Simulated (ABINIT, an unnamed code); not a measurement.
# SnAs (Fm-3m): phonons and their coupling to the electrons, part 3 of 6

Aim: phonons of metallic SnAs (Fm-3m) and how strongly they couple to the electrons.

ABINIT 10.8.3; DFT PBE, scalar-relativistic, plane waves, PseudoDojo norm-conserving pseudopotentials.

So far. Step 4 (Self-consistent run for the response): The cell stands at -0.77 GPa: the relaxation ran with a smoothed and higher cutoff, and the difference is a stress of the finite basis. Step 5 (Linear response at Γ): The acoustic modes at Γ come out as far as 5.0 cm⁻¹ from zero, where they should vanish, a small numerical error. The relaxed cell has a = 5.812 Å (conventional setting).

The database entry behind the starting cell differs from later determinations by our own check (an axis about 0.7 % short against later determinations), so it need not match the best structure at ambient conditions.

**7. Interpolated phonon bands**

anaddb transforms the dynamical matrices to force constants and back along the path; points of the mesh come back as solved, but for the sum rule and, in polar crystals, the LO-TO term at Γ; the rest is interpolation.

anaddb.abi reads:

```
ddb_filepath "all_DDB"
output_file "anaddb.abo"
outdata_prefix "anaddb"
ifcflag 1
ngqpt 4 4 4
nqshft 1
q1shft 0.0 0.0 0.0
asr 1
chneut 0
dipdip 0
dipquad 0
quadquad 0
enunit 0
eivec 0
nph1l 62
qph1l 
    0.0 0.0 0.0 1.0
    0.05 0.0 0.05 1.0
    0.1 0.0 0.1 1.0
    0.15 0.0 0.15 1.0
    0.2 0.0 0.2 1.0
    0.25 0.0 0.25 1.0
    0.3 0.0 0.3 1.0
    0.35 0.0 0.35 1.0
    0.4 0.0 0.4 1.0
    0.45 0.0 0.45 1.0
    0.5 0.0 0.5 1.0
    0.5125 0.025 0.5125 1.0
    0.525 0.05 0.525 1.0
    0.5375 0.075 0.5375 1.0
    0.55 0.1 0.55 1.0
    0.5625 0.125 0.5625 1.0
    0.575 0.15 0.575 1.0
    0.5875 0.175 0.5875 1.0
    0.6 0.2 0.6 1.0
    0.6125 0.225 0.6125 1.0
    0.625 0.25 0.625 1.0
    0.375 0.375 0.75 1.0
    0.3375 0.3375 0.675 1.0
    0.3 0.3 0.6 1.0
    0.2625 0.2625 0.525 1.0
    0.225 0.225 0.45 1.0
    0.1875 0.1875 0.375 1.0
    0.15 0.15 0.3 1.0
    0.1125 0.1125 0.225 1.0
    0.075 0.075 0.15 1.0
    0.0375 0.0375 0.075 1.0
    0.0 0.0 0.0 1.0
    0.05 0.05 0.05 1.0
    0.1 0.1 0.1 1.0
    0.15 0.15 0.15 1.0
    0.2 0.2 0.2 1.0
    0.25 0.25 0.25 1.0
    0.3 0.3 0.3 1.0
    0.35 0.35 0.35 1.0
    0.4 0.4 0.4 1.0
    0.45 0.45 0.45 1.0
    0.5 0.5 0.5 1.0
    0.5 0.475 0.525 1.0
    0.5 0.45 0.55 1.0
    0.5 0.425 0.575 1.0
    0.5 0.4 0.6 1.0
    0.5 0.375 0.625 1.0
    0.5 0.35 0.65 1.0
    0.5 0.325 0.675 1.0
    0.5 0.3 0.7 1.0
    0.5 0.275 0.725 1.0
    0.5 0.25 0.75 1.0
    0.5 0.225 0.725 1.0
    0.5 0.2 0.7 1.0
    0.5 0.175 0.675 1.0
    0.5 0.15 0.65 1.0
    0.5 0.125 0.625 1.0
    0.5 0.1 0.6 1.0
    0.5 0.075 0.575 1.0
    0.5 0.05 0.55 1.0
    0.5 0.025 0.525 1.0
    0.5 0.0 0.5 1.0
```

mrgddb.in reads:

```
all_DDB
merged
8
dfpt_gammao_DDB
dfpt_qo_DS1_DDB
dfpt_qo_DS2_DDB
dfpt_qo_DS3_DDB
dfpt_qo_DS4_DDB
dfpt_qo_DS5_DDB
dfpt_qo_DS6_DDB
dfpt_qo_DS7_DDB
```

Run with:

```sh
mrgddb < mrgddb.in > mrgddb.log
OMP_NUM_THREADS=1 anaddb anaddb.abi > anaddb.log
```

Numbers of over 12 decimals in the logs are rounded to 6 here.

anaddb.abo, the main output file:

```text
[banners, grids, parts of the stress and lines that vanish by symmetry left out]
-outvars_anaddb: echo values of input variables ----------------------

 Flags :
[...]
Phonon wavevector (reduced coordinates) :  0.00000  0.00000  0.00000
 Phonon energies in Hartree :
[...]
Phonon frequencies in cm-1    :
-  0.000000E+00  0.000000E+00  0.000000E+00  7.455808E+01  7.455808E+01
-  7.455808E+01
[...]
Phonon wavevector (reduced coordinates) :  0.05000  0.00000  0.05000
 Phonon energies in Hartree :
[...]
Phonon frequencies in cm-1    :
-  1.300767E+01  1.300767E+01  2.646380E+01  7.183821E+01  7.183821E+01
-  8.301668E+01
[...]
Phonon wavevector (reduced coordinates) :  0.10000  0.00000  0.10000
 Phonon energies in Hartree :
[...]
Phonon frequencies in cm-1    :
-  2.383371E+01  2.383371E+01  5.184504E+01  6.562598E+01  6.562598E+01
-  1.013305E+02
[...]
Phonon wavevector (reduced coordinates) :  0.15000  0.00000  0.15000
 Phonon energies in Hartree :
[...]
Phonon frequencies in cm-1    :
-  3.190368E+01  3.190368E+01  6.082355E+01  6.082355E+01  7.469694E+01
-  1.191359E+02
[...]
Phonon wavevector (reduced coordinates) :  0.20000  0.00000  0.20000
 Phonon energies in Hartree :
[...]
Phonon frequencies in cm-1    :
-  3.694296E+01  3.694296E+01  6.260722E+01  6.260722E+01  9.292355E+01
-  1.311629E+02
  Phonon wavevector (reduced coordinates) :  0.25000  0.00000  0.25000
 Phonon energies in Hartree :
[...]
Phonon frequencies in cm-1    :
-  3.777733E+01  3.777733E+01  7.183624E+01  7.183624E+01  1.035596E+02
-  1.370000E+02
  Phonon wavevector (reduced coordinates) :  0.30000  0.00000  0.30000
 Phonon energies in Hartree :
[...]
Phonon frequencies in cm-1    :
-  3.711143E+01  3.711143E+01  8.265985E+01  8.265985E+01  1.034186E+02
-  1.395399E+02
  Phonon wavevector (reduced coordinates) :  0.35000  0.00000  0.35000
 Phonon energies in Hartree :
[...]
Phonon frequencies in cm-1    :
-  3.717404E+01  3.717404E+01  9.065697E+01  9.065697E+01  9.312872E+01
-  1.405012E+02
  Phonon wavevector (reduced coordinates) :  0.40000  0.00000  0.40000
 Phonon energies in Hartree :
[...]
Phonon frequencies in cm-1    :
-  3.805112E+01  3.805112E+01  7.759049E+01  9.481042E+01  9.481042E+01
-  1.397201E+02
  Phonon wavevector (reduced coordinates) :  0.45000  0.00000  0.45000
 Phonon energies in Hartree :
[...]
Phonon frequencies in cm-1    :
-  3.897306E+01  3.897306E+01  6.297354E+01  9.616269E+01  9.616269E+01
-  1.381376E+02
  Phonon wavevector (reduced coordinates) :  0.50000  0.00000  0.50000
 Phonon energies in Hartree :
[...]
Phonon frequencies in cm-1    :
-  3.934196E+01  3.934196E+01  5.663899E+01  9.635542E+01  9.635542E+01
-  1.373563E+02
  Phonon wavevector (reduced coordinates) :  0.51250  0.02500  0.51250
 Phonon energies in Hartree :
[...]
Phonon frequencies in cm-1    :
-  3.975274E+01  4.007936E+01  5.658483E+01  9.675291E+01  9.680636E+01
-  1.371230E+02
  Phonon wavevector (reduced coordinates) :  0.52500  0.05000  0.52500
 Phonon energies in Hartree :
[...]
Phonon frequencies in cm-1    :
-  4.096294E+01  4.221479E+01  5.642432E+01  9.791905E+01  9.812284E+01
-  1.364381E+02
  Phonon wavevector (reduced coordinates) :  0.53750  0.07500  0.53750
 Phonon energies in Hartree :
[...]
Phonon frequencies in cm-1    :
-  4.291178E+01  4.555324E+01  5.616337E+01  9.977809E+01  1.002019E+02
-  1.353465E+02
[...]
Phonon wavevector (reduced coordinates) :  0.50000  0.47500  0.52500
 Phonon energies in Hartree :
[...]
Phonon frequencies in cm-1    :
-  9.676869E+01  9.763013E+01  1.202729E+02  1.207860E+02  1.316533E+02
-  1.399176E+02
  Phonon wavevector (reduced coordinates) :  0.50000  0.45000  0.55000
 Phonon energies in Hartree :
[...]
Phonon frequencies in cm-1    :
-  9.291779E+01  9.582209E+01  1.204618E+02  1.222445E+02  1.322344E+02
-  1.367854E+02
  Phonon wavevector (reduced coordinates) :  0.50000  0.42500  0.57500
 Phonon energies in Hartree :
[...]
Phonon frequencies in cm-1    :
-  8.759764E+01  9.272356E+01  1.203326E+02  1.238055E+02  1.322702E+02
-  1.325058E+02
  Phonon wavevector (reduced coordinates) :  0.50000  0.40000  0.60000
 Phonon energies in Hartree :
[...]
Phonon frequencies in cm-1    :
-  8.151238E+01  8.820416E+01  1.191023E+02  1.248608E+02  1.276349E+02
-  1.319679E+02
  Phonon wavevector (reduced coordinates) :  0.50000  0.37500  0.62500
 Phonon energies in Hartree :
[...]
Phonon frequencies in cm-1    :
-  7.514723E+01  8.222902E+01  1.157695E+02  1.245360E+02  1.250219E+02
-  1.304175E+02
  Phonon wavevector (reduced coordinates) :  0.50000  0.35000  0.65000
 Phonon energies in Hartree :
[...]
Phonon frequencies in cm-1    :
-  6.890299E+01  7.510437E+01  1.111550E+02  1.227996E+02  1.241911E+02
-  1.279726E+02
[...]
Phonon wavevector (reduced coordinates) :  0.50000  0.02500  0.52500
 Phonon energies in Hartree :
[...]
Phonon frequencies in cm-1    :
-  4.008058E+01  4.086567E+01  5.653146E+01  9.697323E+01  9.741772E+01
-  1.368923E+02
  Phonon wavevector (reduced coordinates) :  0.50000  0.00000  0.50000
 Phonon energies in Hartree :
[...]
Phonon frequencies in cm-1    :
-  3.934196E+01  3.934196E+01  5.663899E+01  9.635542E+01  9.635542E+01
-  1.373563E+02
-
```

The job ended (1 thread of Arm Neoverse V2, shared host).

Read from the output:

| Item | Value |
| --- | --- |
| lowest frequency on the path | 0 cm⁻¹ |

Anaddb. Phonon branches along the path, in cm⁻¹:

```
    point  branch 1  branch 2  branch 3  branch 4  branch 5  branch 6
        Γ         0         0         0        75        75        75
  halfway        38        38        72        72       104       137
        X        39        39        57        96        96       137
  halfway        49        55        55       105       106       132
        U        53        69        85       121       122       124
jump to K        53        69        85       121       122       124
  halfway        52        80        84       101       120       125
        Γ         0         0         0        75        75        75
  halfway        63        63        83       102       102       108
        L        98        98       120       120       131       141
  halfway        75        82       116       124       125       130
        W        54        54       100       119       119       119
  halfway        50        55        67       108       114       128
        X        39        39        57        96        96       137
```

The phonon branches as a text plot (rows in cm⁻¹):

```
    138 |      ********                        *****           **
    132 |    **        *     ***              *  ******       *
    126 |               *********               *   *****   **
    120 |   *            ****** *            * ******* ******
    115 |               *   **** *            *       *     **
    109 |              **        *          ***        **    **
    103 |  *   **      *   *   ** **        *            **   **
     97 |         *****                    * *  ****       *   **
     91 |    **  *          ****           *   *   ***
     85 | *     *         *     **  *     * *       *       *
     79 |         **     * *    *    *   *    *      **
     73 |** *  *                     ****    *        **     *
     68 |  *            ***      ****      *           **
     62 |   ***     *             **        *           *     *
     56 |            *****     *  **      *              ********
     50 |  *           *  ***** **  *      *                 **
     44 |             *                   *                    *
     38 |    **********           ***    *                      *
     32 |   *
     26 | **                        **   *
     21 |                            *  *
     15 | *                          *  *
      9 |
      3 |*                            **
         Γ           X  U|K            Γ         L        W     X
```

All branches are real along the path.

**8. Sums over the zone**

Sums over the zone need many more wavevectors than were solved, so the interpolation is sampled on a dense mesh.

anaddb.abi reads:

```
ddb_filepath "all_DDB"
output_file "anaddb.abo"
outdata_prefix "anaddb"
ifcflag 1
ngqpt 4 4 4
nqshft 1
q1shft 0.0 0.0 0.0
asr 1
chneut 0
dipdip 0
dipquad 0
quadquad 0
prtdos 2
ng2qpt 13 13 13
dosdeltae 4.5563e-06
ntemper 11
temperinc 100.0
tempermin 0.0
```

Run with:

```sh
OMP_NUM_THREADS=1 anaddb anaddb.abi > anaddb.log
```

anaddb.abo, the main output file:

```text
[banners, grids, parts of the stress and lines that vanish by symmetry left out]
-outvars_anaddb: echo values of input variables ----------------------

 Flags :
     ifcflag         1
 Miscellaneous information :
         asr         1
      chneut         0
 Interatomic Force Constants Inputs :
      dipdip         0
     dipquad         0
    quadquad         0
      ifcana         0
      ifcout         0
 Description of grid 1 :
        brav         1
       ngqpt         4         4         4
      nqshft         1
      q1shft
                     0.00000000E+00  0.00000000E+00  0.00000000E+00
 Phonon DOS information :
   dosdeltae  4.55630000E-06
    dossmear  4.55633525E-06
 Description of grid 2 (Fourier interp. or BZ sampling):
      ng2qpt        13        13        13
      ngrids         4
      q2shft         0.00000000E+00  0.00000000E+00  0.00000000E+00

================================================================================

 read the DDB information and perform some checks

  ==== Info on the Cryst% object ====
 Real(R)+Recip(G) space primitive vectors, cartesian coordinates (Bohr,Bohr^-1):
 R(1)=  0.0000000  5.4918850  5.4918850  G(1)= -0.0910434  0.0910434  0.0910434
 R(2)=  5.4918850  0.0000000  5.4918850  G(2)=  0.0910434 -0.0910434  0.0910434
 R(3)=  5.4918850  5.4918850  0.0000000  G(3)=  0.0910434  0.0910434 -0.0910434
 Unit cell volume ucvol=  3.3127929E+02 bohr^3
 Angles (23,13,12)=  6.00000000E+01  6.00000000E+01  6.00000000E+01 degrees
 Time-reversal symmetry is present
 Reduced atomic positions [iatom, xred, symbol]:
    1)    0.0000000  0.0000000  0.0000000  Sn
    2)    0.5000000  0.5000000  0.5000000  As

 DDB file with 8 blocks has been read.

================================================================================

 Calculation of the interatomic forces

       Homogeneous q point set in the B.Z.
 Grid q points  :       64
  1)   0.00000000E+00  0.00000000E+00  0.00000000E+00
  2)   2.50000000E-01  0.00000000E+00  0.00000000E+00
  3)   5.00000000E-01  0.00000000E+00  0.00000000E+00
  4)  -2.50000000E-01  0.00000000E+00  0.00000000E+00
  5)   0.00000000E+00  2.50000000E-01  0.00000000E+00
  6)   2.50000000E-01  2.50000000E-01  0.00000000E+00
  7)   5.00000000E-01  2.50000000E-01  0.00000000E+00
  8)  -2.50000000E-01  2.50000000E-01  0.00000000E+00
  9)   0.00000000E+00  5.00000000E-01  0.00000000E+00
 10)   2.50000000E-01  5.00000000E-01  0.00000000E+00
 11)   5.00000000E-01  5.00000000E-01  0.00000000E+00
 12)  -2.50000000E-01  5.00000000E-01  0.00000000E+00
 13)   0.00000000E+00 -2.50000000E-01  0.00000000E+00
 14)   2.50000000E-01 -2.50000000E-01  0.00000000E+00
[...]
58)   2.50000000E-01  5.00000000E-01 -2.50000000E-01
 59)   5.00000000E-01  5.00000000E-01 -2.50000000E-01
 60)  -2.50000000E-01  5.00000000E-01 -2.50000000E-01
 61)   0.00000000E+00 -2.50000000E-01 -2.50000000E-01
 62)   2.50000000E-01 -2.50000000E-01 -2.50000000E-01
 63)   5.00000000E-01 -2.50000000E-01 -2.50000000E-01
 64)  -2.50000000E-01 -2.50000000E-01 -2.50000000E-01

 The interatomic forces have been obtained

================================================================================

 Calculation of phonon density of states

 Average speed of sound partial sums:     0.1314878943E-02 (at units)
-                                   =           2.8765 [km/s]

 Debye frequency from partial sums:     0.7406925853E-03 (Ha)
-                                 =     0.4873523093E+01 (THz)
-Debye temperature from partial sums:     0.2338922195E+03 (K)

 Average speed of sound:     0.1571790334E-02 (at units)
-                      =           3.4386 [km/s]

 Debye frequency from DOS:     0.8854149293E-03 (Ha)
-                        =     0.5825750373E+01 (THz)
-Debye temperature from DOS:     0.2795919213E+03 (K)

-
```

This step gave:

```
share of modes beyond 3i cm⁻¹ on the dense interpolated mesh : 0
zero-point energy per atom                                   : 17.98 meV
heat capacity at 300 K                                       : 24.47 J/(mol atoms K)
vibrational entropy at 300 K                                 : 45.63 J/(mol atoms K)
```

The phonon density of states has structure finer than the step of the table below, so its rows give means over 10 cm⁻¹, whole bins alone (the curve runs from -30 to 171 cm⁻¹). Peaks (cm⁻¹: height): 55.0: 0.0785, 130.0: 0.242.

Tetrahedra. Phonon density of states against wavenumber; means over each step:

wavenumber (cm⁻¹), phonon density of states (1/cm⁻¹/cell) and a bar:
```
        0      0.000 
       10      0.000 
       20      0.001 
       30      0.003 #
       40      0.014 ####
       50      0.043 ############
       60      0.056 ###############
       70      0.047 #############
       80      0.048 #############
       90      0.052 ##############
      100      0.050 ##############
      110      0.070 ###################
      120      0.108 ##############################
      130      0.105 #############################
      140      0.008 ##
      150      0.000
```

Harmonic thermodynamic functions per atom, summed over the density of states scaled to three modes an atom; melting is ignored. Thermodynamic functions:

```
T (K)  F_vib (meV/atom)  S (J/mol-atom/K)  C_V (J/mol-atom/K)
    0             17.98                 0                   0
   50             16.75             7.653               13.73
  100              9.42             20.03                21.1
  200            -20.29             35.81               23.89
  300            -62.81             45.63               24.47
  400            -113.9              52.7               24.67
  500            -171.5             58.22               24.77
  600            -234.3             62.74               24.82
  700            -301.3             66.56               24.86
  800            -372.1             69.89               24.88
  900            -446.1             72.82               24.89
 1000            -522.9             75.44                24.9
```

At 300 K the heat capacity has reached 98 % of the Dulong-Petit value.

**9. Levels on a dense mesh**

The coupling is a sum over pairs of states at the Fermi level and needs a much denser mesh than the density does.

nscf.abi reads:

```
# bands on a dense mesh
iscf -2
getden_filepath "gso_DEN"
tolwfr 1.0d-16
nbdbuf 2
prtwf 1

# basis, mesh and filling
ecut 38.0
ngkpt 16 16 16
nshiftk 1
shiftk 0.0 0.0 0.0
istwfk *1
occopt 7
tsmear 0.01
nband 22
nstep 100
diemac 1000000.0
prtebands 0
prtgsr 0

# cell and atoms
acell 3*1.0 Angstrom
rprim 
    0.0 2.906180371 2.906180371
    2.906180371 0.0 2.906180371
    2.906180371 2.906180371 0.0
ntypat 2
znucl 50 33
natom 2
typat 1 2
xred 
    0.0 0.0 0.0
    0.5 0.5 0.5
pp_dirpath "./pseudo"
pseudos "Sn.upf, As.upf"
```

Run with:

```sh
OMP_NUM_THREADS=1 mpirun -n 16 abinit nscf.abi > nscf.log
```

nscf.abo, the main output file:

```text
[banners, grids, parts of the stress and lines that vanish by symmetry left out]
- input  file    -> nscf.abi
- output file    -> nscf.abo
- root for input  files -> nscfi
[...]
Symmetries : space group Fm -3 m (#225); Bravais cF (face-center cubic)
[...]
mpw =        3729          nfft =       91125          nkpt =         145
[...]
== DATASET  1 ==================================================================
[...]
cutoff_energies: {ecut:  38.0, pawecutdg:  -1.0, }
[...]
-outvars: echo values of variables after computation
            acell      1.8897261259E+00  1.8897261259E+00  1.8897261259E+00 Bohr
================================================================================
```

Hardware: 16 MPI ranks.

(Continued in part 4 of 6.)

[Host names and launcher messages were left out of these logs when they were recorded.]

[Logs are printed without paths, hosts, clocks, repeated set-up lines and the standing remarks that a program may print on its own settings, such as how far it seeks lower states.]

[Hosts, paths, dates, database ids (printed as entryN), source tags and the programs' standing remarks are cut or masked in the printed files.]
